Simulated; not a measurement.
## Charge state +1 of Ru_Al in Al2O3 (R-3c)

One charge state (+1) of a substitutional impurity in Al2O3 (R-3c), run in a cell of 80 host atoms with 1 Al taken out and 1 Ru put in.

Program: an electronic-structure code. Level of theory: plane-wave PAW DFT, PBEsol; relaxation and single points of a defect supercell at fixed charge in a uniform background. Results are calculated unless marked as measured.

## (1) Set-up

The cell holds 80 atoms: 31 Al, 1 Ru and 48 O. Cell: a = 10.278 Å, b = 10.278 Å, c = 10.278 Å, α = 55.3°, β = 55.3°, γ = 55.3°. It derives from Al2O3 (space group R-3c). Nearest the centre at fractional (0.426, 0.426, 0.426): Ru2 at 0.00 Å, O49 at 1.86 Å, O20 at 1.86 Å, O26 at 1.86 Å, O47 at 1.97 Å, O25 at 1.97 Å, O18 at 1.97 Å, Al1 at 2.66 Å. The cell carries charge +1.

Known beforehand: the electronic dielectric constant, (3.29, 3.29, 3.26), and the static one, (9.66, 9.66, 11.75), from a response run on this crystal (DFPT, PBEsol) at that run's own cell.

The cell's shortest repeat is 9.5 Å.

Spin is on, and the cell's moment is fixed at 4 μB.

## (2) Relaxation, PBEsol

Each atom starts 0.05 Å or so off its site in a random direction: a symmetric start keeps its symmetry, and would miss off-centre moves and Jahn–Teller distortions. Forces are taken at one point at (¼, ¼, ¼). The cell holds 1 electron fewer than the neutral one, with a uniform background that keeps it neutral on the whole. The moment is locked at 4 μB to get this spin state; other moments, where tried, are runs of their own.

File qp1_M4.relax/input.yaml:

```yaml
crystal:
  lattice:
    - [4.77330533, 2.75586912, 8.67524507]
    - [-4.77330533, 2.75586912, 8.67524507]
    - [0.0, -5.51173823, 8.67524507]
  atoms:
    - { symbol: Al, position: [0.3239766, 0.3239766, 0.3239766] }
    - { symbol: Ru, position: [0.4260234, 0.4260234, 0.4260234], spin: 4.0 }
    - { symbol: Al, position: [0.0739766, 0.0739766, 0.0739766] }
    - { symbol: Al, position: [0.1760234, 0.1760234, 0.1760234] }
    - { symbol: O, position: [0.22208415, 0.02791585, 0.375] }
    - { symbol: O, position: [0.47208415, 0.125, 0.27791585] }
    - { symbol: O, position: [0.02791585, 0.375, 0.22208415] }
    - { symbol: O, position: [0.375, 0.22208415, 0.02791585] }
    - { symbol: O, position: [0.125, 0.27791585, 0.47208415] }
    - { symbol: O, position: [0.27791585, 0.47208415, 0.125] }
    - { symbol: Al, position: [0.3239766, 0.3239766, 0.8239766] }
    - { symbol: Al, position: [0.4260234, 0.4260234, 0.9260234] }
    - { symbol: Al, position: [0.0739766, 0.0739766, 0.5739766] }
    - { symbol: Al, position: [0.1760234, 0.1760234, 0.6760234] }
    - { symbol: O, position: [0.22208415, 0.02791585, 0.875] }
    - { symbol: O, position: [0.47208415, 0.125, 0.77791585] }
    - { symbol: O, position: [0.02791585, 0.375, 0.72208415] }
    - { symbol: O, position: [0.375, 0.22208415, 0.52791585] }
    - { symbol: O, position: [0.125, 0.27791585, 0.97208415] }
    - { symbol: O, position: [0.27791585, 0.47208415, 0.625] }
    - { symbol: Al, position: [0.3239766, 0.8239766, 0.3239766] }
    - { symbol: Al, position: [0.4260234, 0.9260234, 0.4260234] }
    - { symbol: Al, position: [0.0739766, 0.5739766, 0.0739766] }
    - { symbol: Al, position: [0.1760234, 0.6760234, 0.1760234] }
    - { symbol: O, position: [0.22208415, 0.52791585, 0.375] }
    - { symbol: O, position: [0.47208415, 0.625, 0.27791585] }
    - { symbol: O, position: [0.02791585, 0.875, 0.22208415] }
    - { symbol: O, position: [0.375, 0.72208415, 0.02791585] }
    - { symbol: O, position: [0.125, 0.77791585, 0.47208415] }
    - { symbol: O, position: [0.27791585, 0.97208415, 0.125] }
    - { symbol: Al, position: [0.3239766, 0.8239766, 0.8239766] }
    - { symbol: Al, position: [0.4260234, 0.9260234, 0.9260234] }
    - { symbol: Al, position: [0.0739766, 0.5739766, 0.5739766] }
    - { symbol: Al, position: [0.1760234, 0.6760234, 0.6760234] }
    - { symbol: O, position: [0.22208415, 0.52791585, 0.875] }
    - { symbol: O, position: [0.47208415, 0.625, 0.77791585] }
    - { symbol: O, position: [0.02791585, 0.875, 0.72208415] }
    - { symbol: O, position: [0.375, 0.72208415, 0.52791585] }
    - { symbol: O, position: [0.125, 0.77791585, 0.97208415] }
    - { symbol: O, position: [0.27791585, 0.97208415, 0.625] }
    - { symbol: Al, position: [0.8239766, 0.3239766, 0.3239766] }
    - { symbol: Al, position: [0.9260234, 0.4260234, 0.4260234] }
    - { symbol: Al, position: [0.5739766, 0.0739766, 0.0739766] }
    - { symbol: Al, position: [0.6760234, 0.1760234, 0.1760234] }
    - { symbol: O, position: [0.72208415, 0.02791585, 0.375] }
    - { symbol: O, position: [0.97208415, 0.125, 0.27791585] }
    - { symbol: O, position: [0.52791585, 0.375, 0.22208415] }
    - { symbol: O, position: [0.875, 0.22208415, 0.02791585] }
    - { symbol: O, position: [0.625, 0.27791585, 0.47208415] }
    - { symbol: O, position: [0.77791585, 0.47208415, 0.125] }
    - { symbol: Al, position: [0.8239766, 0.3239766, 0.8239766] }
    - { symbol: Al, position: [0.9260234, 0.4260234, 0.9260234] }
    - { symbol: Al, position: [0.5739766, 0.0739766, 0.5739766] }
    - { symbol: Al, position: [0.6760234, 0.1760234, 0.6760234] }
    - { symbol: O, position: [0.72208415, 0.02791585, 0.875] }
    - { symbol: O, position: [0.97208415, 0.125, 0.77791585] }
    - { symbol: O, position: [0.52791585, 0.375, 0.72208415] }
    - { symbol: O, position: [0.875, 0.22208415, 0.52791585] }
    - { symbol: O, position: [0.625, 0.27791585, 0.97208415] }
    - { symbol: O, position: [0.77791585, 0.47208415, 0.625] }
    - { symbol: Al, position: [0.8239766, 0.8239766, 0.3239766] }
    - { symbol: Al, position: [0.9260234, 0.9260234, 0.4260234] }
    - { symbol: Al, position: [0.5739766, 0.5739766, 0.0739766] }
    - { symbol: Al, position: [0.6760234, 0.6760234, 0.1760234] }
    - { symbol: O, position: [0.72208415, 0.52791585, 0.375] }
    - { symbol: O, position: [0.97208415, 0.625, 0.27791585] }
    - { symbol: O, position: [0.52791585, 0.875, 0.22208415] }
    - { symbol: O, position: [0.875, 0.72208415, 0.02791585] }
    - { symbol: O, position: [0.625, 0.77791585, 0.47208415] }
    - { symbol: O, position: [0.77791585, 0.97208415, 0.125] }
    - { symbol: Al, position: [0.8239766, 0.8239766, 0.8239766] }
    - { symbol: Al, position: [0.9260234, 0.9260234, 0.9260234] }
    - { symbol: Al, position: [0.5739766, 0.5739766, 0.5739766] }
    - { symbol: Al, position: [0.6760234, 0.6760234, 0.6760234] }
    - { symbol: O, position: [0.72208415, 0.52791585, 0.875] }
    - { symbol: O, position: [0.97208415, 0.625, 0.77791585] }
    - { symbol: O, position: [0.52791585, 0.875, 0.72208415] }
    - { symbol: O, position: [0.875, 0.72208415, 0.52791585] }
    - { symbol: O, position: [0.625, 0.77791585, 0.97208415] }
    - { symbol: O, position: [0.77791585, 0.97208415, 0.625] }
  host:
    repeats: [2, 2, 2]
    atoms:
      - { symbol: Al, position: [0.6479532, 0.6479532, 0.6479532] }
      - { symbol: Al, position: [0.8520468, 0.8520468, 0.8520468] }
      # ... 8 more atoms of the perfect host
total_charge: 1
basis:
  ecutwfc: 420
  xc_grid: 2
hamiltonian:
  xc: pbesol
  pseudopotentials: { kind: paw, paw: { folder: soft_1 }, xc_functional: pbe }
kpoints:
  mp_grid: { grid: [1, 1, 1], shift: [0.25, 0.25, 0.25] }
magnetization:
  spin_polarized: true
  initial_magnetization: 4
  spin_locking: { lock_magnetization: hard }
scf:
  occupations: { method: fixed }
  max_iter: 60
output:
  forces: true
  charged_corrections:
    epsilon: [3.29, 3.29, 3.26]
    static_epsilon: [9.66, 9.66, 11.75]
    defect_position: [0.426023, 0.426023, 0.426023]
relax:
  f_tol: 0.02
  max_steps: 80
  random_displacement: { amplitude: 0.05, seed: 9181 }
checkpoint:
  write: "../qp1_M4.relax.run"
  compress: false
  write_wavefunctions: true
  write_every: 100000
```

Started as:

```console
dft run input.yaml --threads 4 --pin off --max-ram 15073MiB --backend cpu --events-out ev --progress --plain --runs-dir out
```

Numbers of over 12 decimals in the logs are rounded to 6 here.

The log of the run:

```text
[... repeated set-up lines and file paths are left out, and long positions are rounded to six places ...]
Engine: dft, aarch64-unknown-linux-gnu
Pseudopotentials: kind: paw
Pseudopotential: Al, paw, valence charge 3, recommended cutoff 420 eV (normal), soft_1/Al.paw
Pseudopotential: Ru, paw, valence charge 16, recommended cutoff 420 eV (normal), soft_1/Ru.paw
Pseudopotential: O, paw, valence charge 6, recommended cutoff 420 eV (normal), soft_1/O.paw
Functional definition: PBEsol
  exchange = pbesol_x
  correlation = pbesol_c
Crystal: 80 atoms, lattice volume = 684.717 Å³
Basis set: ecut = 420 eV, 13355 PW (Γ), exchange–correlation on 144×144×144 points (8 copies of the dense FFT grid, shifted against one another)
Bands: 280, of which v1, the nominal top of the filled ones, is band 198 counted from 1 (197 counted from 0)
Symmetry: 1 space group operations
k-points: 1
Non-local potential: Al, projectors of the file, l = 0: 2, l = 1: 2, l = 2: 1
Non-local potential: Ru, projectors of the file, l = 0: 3, l = 1: 2, l = 2: 2, l = 3: 1
Non-local potential: O, projectors of the file, l = 0: 2, l = 1: 2, l = 2: 1
PAW form: soft (Blöchl's): semilocal exchange-correlation on the pseudo side does not see the compensation charge
PAW frozen core: Al, regenerated for the run's functional, and the local potential with it (the file was generated under x = pbe(κ = 0.804, μ = 0.219515), c = pbe(β = 0.066725))
PAW frozen core: Ru, regenerated for the run's functional, and the local potential with it (the file was generated under x = pbe(κ = 0.804, μ = 0.219515), c = pbe(β = 0.066725))
PAW frozen core: O, regenerated for the run's functional, and the local potential with it (the file was generated under x = pbe(κ = 0.804, μ = 0.219515), c = pbe(β = 0.066725))
PAW one-centre angular grid: Al, 110 points (default); XC on 64 Gauss nodes
PAW one-centre angular grid: Ru, 590 points (default); XC on 64 Gauss nodes
PAW one-centre angular grid: O, 110 points (default); XC on 64 Gauss nodes
Initial density: superposition of atomic densities (chi_scale 0.1, normalization cell, long waves kept (reshape's long-wave potential 0.25 eV rms))
Starting moments: Σ|m| = 4 μB on 1 of 80 sites
Initial wavefunctions: pseudopotential atomic-orbital guess
Functional: x = pbesol(κ = 0.804, μ = 0.123457), c = pbesol(β = 0.046)
SCF iter   1: F=—  HF=-49147.305650 eV  |F-HF|=—  |Δ(HF+E_count)|=         —  Δρ=6.34e-2 (↑6.34e-2 ↓6.17e-2)  dr2=9.57e1  dr2_m=1.25e0  M=4.000 μB ∫|m|=4.012 μB  β_m=0.30  ethr=3.10e-3  ⟨swp⟩=5.0  Hψ=1693  notcnv=0  defer=156
preconditioner: auto → Resta (q_TF=auto, 2.490 Å⁻¹)  ε∞=3.3  [insulator: Δε(μ)=0.195 eV  Ē_g=18.245 eV  n_scr=174 (ndim 8)  ℏωp=28.0 eV  f_vac=0.000  ε∞_Penn≈3.3]
spin=Collinear: Resta preconditioning applied to the charge; magnetization (m = ρ↑ − ρ↓) channel mixes plain (no charge-response kernel on spin).
SCF iter   2: F=—  HF=-49126.725166 eV  |F-HF|=—  |Δ(HF+E_count)|=    2.06e1  Δρ=3.16e-2 (↑3.13e-2 ↓3.16e-2)  dr2=2.37e1  dr2_m=7.80e-1  M=4.000 μB ∫|m|=4.022 μB  β_m=0.43  ethr=3.10e-3  ⟨swp⟩=2.0  Hψ=948  notcnv=0  defer=158
SCF iter   3: F=—  HF=-49120.593851 eV  |F-HF|=—  |Δ(HF+E_count)|=    6.13e0  Δρ=1.98e-2 (↑1.98e-2 ↓1.32e-2)  dr2=2.92e0  dr2_m=4.51e-1  M=4.000 μB ∫|m|=4.017 μB  β_m=0.61  ethr=3.10e-3  ⟨swp⟩=2.0  Hψ=804  notcnv=0  defer=159
SCF iter   4: F=—  HF=-49120.521605 eV  |F-HF|=—  |Δ(HF+E_count)|=   7.22e-2  Δρ=1.54e-2 (↑1.54e-2 ↓6.91e-3)  dr2=1.66e0  dr2_m=2.78e-1  M=4.000 μB ∫|m|=4.040 μB  β_m=0.56  ethr=7.37e-4  ⟨swp⟩=3.0  Hψ=978  notcnv=0  defer=160
SCF iter   5: F=—  HF=-49120.265656 eV  |F-HF|=—  |Δ(HF+E_count)|=   2.56e-1  Δρ=1.07e-2 (↑1.07e-2 ↓1.73e-3)  dr2=3.59e-1  dr2_m=1.75e-1  M=4.000 μB ∫|m|=4.041 μB  β_m=0.55  ethr=4.18e-4  ⟨swp⟩=3.0  Hψ=750  notcnv=0  defer=159
SCF iter   6: F=—  HF=-49120.234660 eV  |F-HF|=—  |Δ(HF+E_count)|=   3.10e-2  Δρ=8.21e-3 (↑8.21e-3 ↓7.93e-4)  dr2=2.27e-1  dr2_m=1.05e-1  M=4.000 μB ∫|m|=4.044 μB  β_m=0.77  ethr=9.08e-5  ⟨swp⟩=2.0  Hψ=689  notcnv=0  defer=160
SCF iter   7: F=—  HF=-49120.224569 eV  |F-HF|=—  |Δ(HF+E_count)|=   1.01e-2  Δρ=7.40e-3 (↑7.40e-3 ↓1.02e-3)  dr2=2.19e-1  dr2_m=8.00e-2  M=4.000 μB ∫|m|=4.034 μB  β_m=0.50  ethr=5.72e-5  ⟨swp⟩=3.0  Hψ=808  notcnv=0  defer=160
SCF iter   8: F=—  HF=-49120.210005 eV  |F-HF|=—  |Δ(HF+E_count)|=   1.46e-2  Δρ=9.14e-3 (↑9.14e-3 ↓3.41e-4)  dr2=2.71e-1  dr2_m=1.25e-1  M=4.000 μB ∫|m|=4.031 μB  β_m=0.70  ethr=5.52e-5  ⟨swp⟩=2.0  Hψ=605  notcnv=0  defer=160
SCF iter   9: F=—  HF=-49120.214490 eV  |F-HF|=—  |Δ(HF+E_count)|=   4.48e-3  Δρ=5.31e-3 (↑5.31e-3 ↓2.25e-4)  dr2=8.87e-2  dr2_m=4.47e-2  M=4.000 μB ∫|m|=4.041 μB  β_m=0.55  ethr=5.52e-5  ⟨swp⟩=2.0  Hψ=605  notcnv=0  defer=159
SCF iter  10: F=—  HF=-49120.212919 eV  |F-HF|=—  |Δ(HF+E_count)|=   1.57e-3  Δρ=5.10e-3 (↑5.10e-3 ↓8.65e-5)  dr2=8.18e-2  dr2_m=4.10e-2  M=4.000 μB ∫|m|=4.042 μB  β_m=0.50  ethr=2.24e-5  ⟨swp⟩=1.5  Hψ=408  notcnv=0  defer=158
SCF iter  11: F=—  HF=-49120.207549 eV  |F-HF|=—  |Δ(HF+E_count)|=   5.37e-3  Δρ=3.57e-3 (↑3.57e-3 ↓4.58e-5)  dr2=4.04e-2  dr2_m=2.03e-2  M=4.000 μB ∫|m|=4.038 μB  β_m=0.75  ethr=2.07e-5  ⟨swp⟩=2.0  Hψ=688  notcnv=0  defer=158
[...]
relax step   2: F+E_penalty+E_count = -49122.72939166 eV  Δ(F+E_penalty+E_count) = -2.524e0 eV  max|allowed force component| = 1.281e0 eV/Å  Δτ_max = 0.1220 Å  (7 SCF iters, dr2 threshold 1.00e-4 eV, accepted)
relax step   3: F+E_penalty+E_count = -49123.20933387 eV  Δ(F+E_penalty+E_count) = -4.799e-1 eV  max|allowed force component| = 1.950e0 eV/Å  Δτ_max = 0.2000 Å  (7 SCF iters, dr2 threshold 1.00e-4 eV, accepted)
relax step   4: F+E_penalty+E_count = -49123.61133097 eV  Δ(F+E_penalty+E_count) = -4.020e-1 eV  max|allowed force component| = 3.196e-1 eV/Å  Δτ_max = 0.0958 Å  (6 SCF iters, dr2 threshold 1.00e-4 eV, accepted)
relax step   5: F+E_penalty+E_count = -49123.64723641 eV  Δ(F+E_penalty+E_count) = -3.591e-2 eV  max|allowed force component| = 2.975e-1 eV/Å  Δτ_max = 0.0822 Å  (7 SCF iters, dr2 threshold 6.38e-6 eV, accepted)
relax step   6: F+E_penalty+E_count = -49123.65940872 eV  Δ(F+E_penalty+E_count) = -1.217e-2 eV  max|allowed force component| = 9.411e-2 eV/Å  Δτ_max = 0.0205 Å  (6 SCF iters, dr2 threshold 5.53e-6 eV, accepted)
relax step   7: F+E_penalty+E_count = -49123.66177419 eV  Δ(F+E_penalty+E_count) = -2.365e-3 eV  max|allowed force component| = 2.383e-2 eV/Å  Δτ_max = 0.0169 Å  (6 SCF iters, dr2 threshold 8.87e-7 eV, accepted)
[...]
relax step   8: F+E_penalty+E_count = -49123.66212646 eV  Δ(F+E_penalty+E_count) = -3.523e-4 eV  max|allowed force component| = 1.188e-2 eV/Å  Δτ_max = 0.0034 Å  (6 SCF iters, accepted)
NSCF: frozen V_eff on 1 k-points
the band table was solved once a step of the walk had ended and its energy, with any forces and stress, was formed, with the checks that follow a solve (2884 applications of the Hamiltonian). They found nothing against the state; [...]
SCF converged after 6 iterations
Stability checked in part: among states of this total moment the steps that led to this state did not find it unstable. No probe was made; neither looks for a lower state of another moment (fixed_total_moment; see scf.lower_state_search)
Magnetization: 4.0000 μB (200.0000 up, 196.0000 down)
Absolute magnetization: 4.0471 μB (∫|ρ↑−ρ↓|, with the PAW one-centre terms)
Spin contamination: 0.0086 ħ² per cell (⟨S²⟩ above its minimum at these occupations)
Per-site moments (μB) at R_I (Å): [(0.00044506, 0.755987), (2.041098, 0.788321), (9.653906513561837e-5, 0.765685), [... 77 left out ...]
Free energy (F): -49123.662126 eV
Harris-Foulkes:  -49123.662126 eV  (|F-HF|=1.06e-8)
Internal energy: -49123.662126 eV  (E = F + TS)
E sigma→0 (E₀):  -49123.662126 eV
Fermi energy:    10.204721 (↑ 10.841602, ↓ 7.810243) eV
--- Per-component energies (eV) ---
  E_band       = 245.585741
  E_kinetic    = 9512.290710
  E_local      = -18215.803395  (includes V_loc(G=0)·N_el)
  E_nonlocal   = 3233.499844
  E_hartree    = 6903.216393
  E_xc         = -4799.316759
  E_vxc        = -5583.347206  (∫ρ·V_xc dr)
  E_paw        = -25161.460030  (= ΣΔE_a)
  E_vpaw       = -2507.528497  (= ΣTr[D̂ρ^β])
  E_aug_tail   = 0.038622  (compensation charges beyond the density's cutoff)
  E_ewald      = -20598.667939
  E_core_change = 2.540427  (= ΣΔE_core)
  E_smearing   = -0.000000  (= −TS)
  E_closure    = 0.000000  (closes the sum)
  E_deformation_potential = 18.804681  (in the stress; not in F)
  Σ components = -49123.662126   (vs F -49123.662126, Δ=0.00e0)
--- Forces (eV/Å), atoms counted from 1 ---
  atom   1  Al    -0.00057458    -0.00031886    -0.00706043
  atom   2  Ru    -0.00834026     0.00336971    -0.01149403
  [... 15 atoms left out ...]
  atom  18  O     -0.00006287    -0.00741024    -0.00519853
  [... 1 atom left out ...]
  atom  20  O     -0.00304268     0.00300683     0.00189290
  [... 4 atoms left out ...]
  atom  25  O     -0.00605766     0.00458521    -0.00053568
  atom  26  O     -0.00237053    -0.00118465     0.01187522
  [... 20 atoms left out ...]
  atom  47  O     -0.00828117    -0.00389869     0.00411133
  [... 1 atom left out ...]
  atom  49  O      0.00628954    -0.00090799     0.00827365
  [... 3 atoms left out ...]
  atom  53  Al    -0.00319025    -0.00167956     0.00254581
  [... 9 atoms left out ...]
  atom  63  Al     0.00291689     0.00498298    -0.00464837
  [... 17 atoms left out ...]
  max |Σ_I F_I| component: 1.51e-5 eV/Å
--- Charged-cell corrections in eV (Makov–Payne, q = +1.000 e, ε = [9.660, 9.660, 11.750]) ---
  F (periodic)     = -49123.662126  (uncorrected; the corrections below are reported, never added to it)
  E_corr1          = +0.228800  (monopole, q²α_M/2ε̄L, of the cell on which ε is isotropic)
  F Makov-Payne    = -49123.433327  (F + E_corr1; no measured alignment; for a localised charge, not one spread in a band: unchecked)
  no potential alignment in this run, which stands beside a crystal: run the host's input off dft write-host-input, and read the two finished runs by dft place-levels (neither reads a slab, a wire or a sheet, whose cell leaves a vacuum)
--- Band table (eV) ---
  k-point 0 ↑: bands = ["-65.7690", "-35.9813", "-35.9462", "-35.5792", [... 272 left out ...] "20.8113", "20.9404", "20.9635", "20.9854"]
  k-point 0 ↓: bands = ["-63.6224", "-33.9014", "-33.8633", "-33.0549", [... 272 left out ...] "20.8529", "20.9663", "20.9905", "21.0135"]
--- Relaxed structure (8 steps of the walk, 8 accepted, 0 SCFs on fresh bases) ---
  F+E_penalty+E_count = -49123.66212646 eV   max|allowed force component| = 1.188e-2 eV/Å
  atoms:
    - { symbol: Al, position: [0.325988, 0.321719, 0.316929] }
    - { symbol: Ru, position: [0.428090, 0.426103, 0.429112] }
    [... 15 atoms left out ...]
    - { symbol: O, position: [0.380185, 0.215325, 0.527499] }
    [... 1 atom left out ...]
    - { symbol: O, position: [0.255553, 0.473570, 0.648602] }
    [... 4 atoms left out ...]
    - { symbol: O, position: [0.217684, 0.529086, 0.377242] }
    - { symbol: O, position: [0.472259, 0.631992, 0.272929] }
    [... 20 atoms left out ...]
    - { symbol: O, position: [0.529123, 0.376108, 0.199655] }
    [... 1 atom left out ...]
    - { symbol: O, position: [0.636396, 0.272576, 0.468330] }
    [... 3 atoms left out ...]
    - { symbol: Al, position: [0.578891, 0.063299, 0.578073] }
    [... 9 atoms left out ...]
    - { symbol: Al, position: [0.577515, 0.573373, 0.065169] }
    [... 17 atoms left out ...]
```

It took 1.9 min on 4 threads of Arm Neoverse V2, shared host; peak memory 2.4 GiB; 7.6 min of CPU time.

Relaxation path:

```csv
step,energy less that of the first step (eV),largest force component (eV/Å)
1,0.0000,4.1216
2,-2.5240,1.2807
3,-3.0039,1.9496
4,-3.4059,0.3196
5,-3.4418,0.2975
6,-3.4540,0.0941
7,-3.4564,0.0238
8,-3.4567,0.0119
```

The atoms that moved most (Å, from the sites as typed, ahead of the random displacement, the mean shift of all atoms taken out):

```csv
atom,dx,dy,dz,length
O20,-0.115,-0.187,0.029,0.221
O47,-0.001,0.131,-0.169,0.214
O49,0.079,0.038,0.025,0.091
Al53,0.073,-0.038,-0.009,0.083
Al33,-0.060,-0.048,0.013,0.078
Al41,0.031,0.056,0.044,0.078
Al63,0.019,0.058,-0.046,0.076
Al1,0.019,0.039,-0.058,0.073
```

The largest force component ends at 0.0119 eV/Å, within the tolerance of 0.02 eV/Å. The energy fell by 3.46 eV, counted from the randomly displaced start.

Neighbours of Ru2 at the end:

| atom | distance (Å) |
| --- | --- |
| O49 | 1.911 |
| O26 | 1.914 |
| O18 | 2.028 |
| O25 | 2.037 |
| O20 | 2.047 |
| O47 | 2.211 |
| Al1 | 2.765 |
| Al53 | 2.878 |
| Al33 | 2.882 |
| Al63 | 2.883 |

[end of part 1 of 2]

[Logs are printed without paths, hosts, clocks, repeated set-up lines and the standing remarks that a program may print on its own settings, such as how far it seeks lower states.]

[Hosts, paths, dates, database ids (printed as entryN), source tags and the programs' standing remarks are cut or masked in the printed files.]

[A defect's name tells the site on which it was built; relaxed atoms can leave that site.]

[For some hosts the program warned that the k-mesh of the response run may be too coarse for force constants and the static dielectric constant; such warnings are not shown here.]
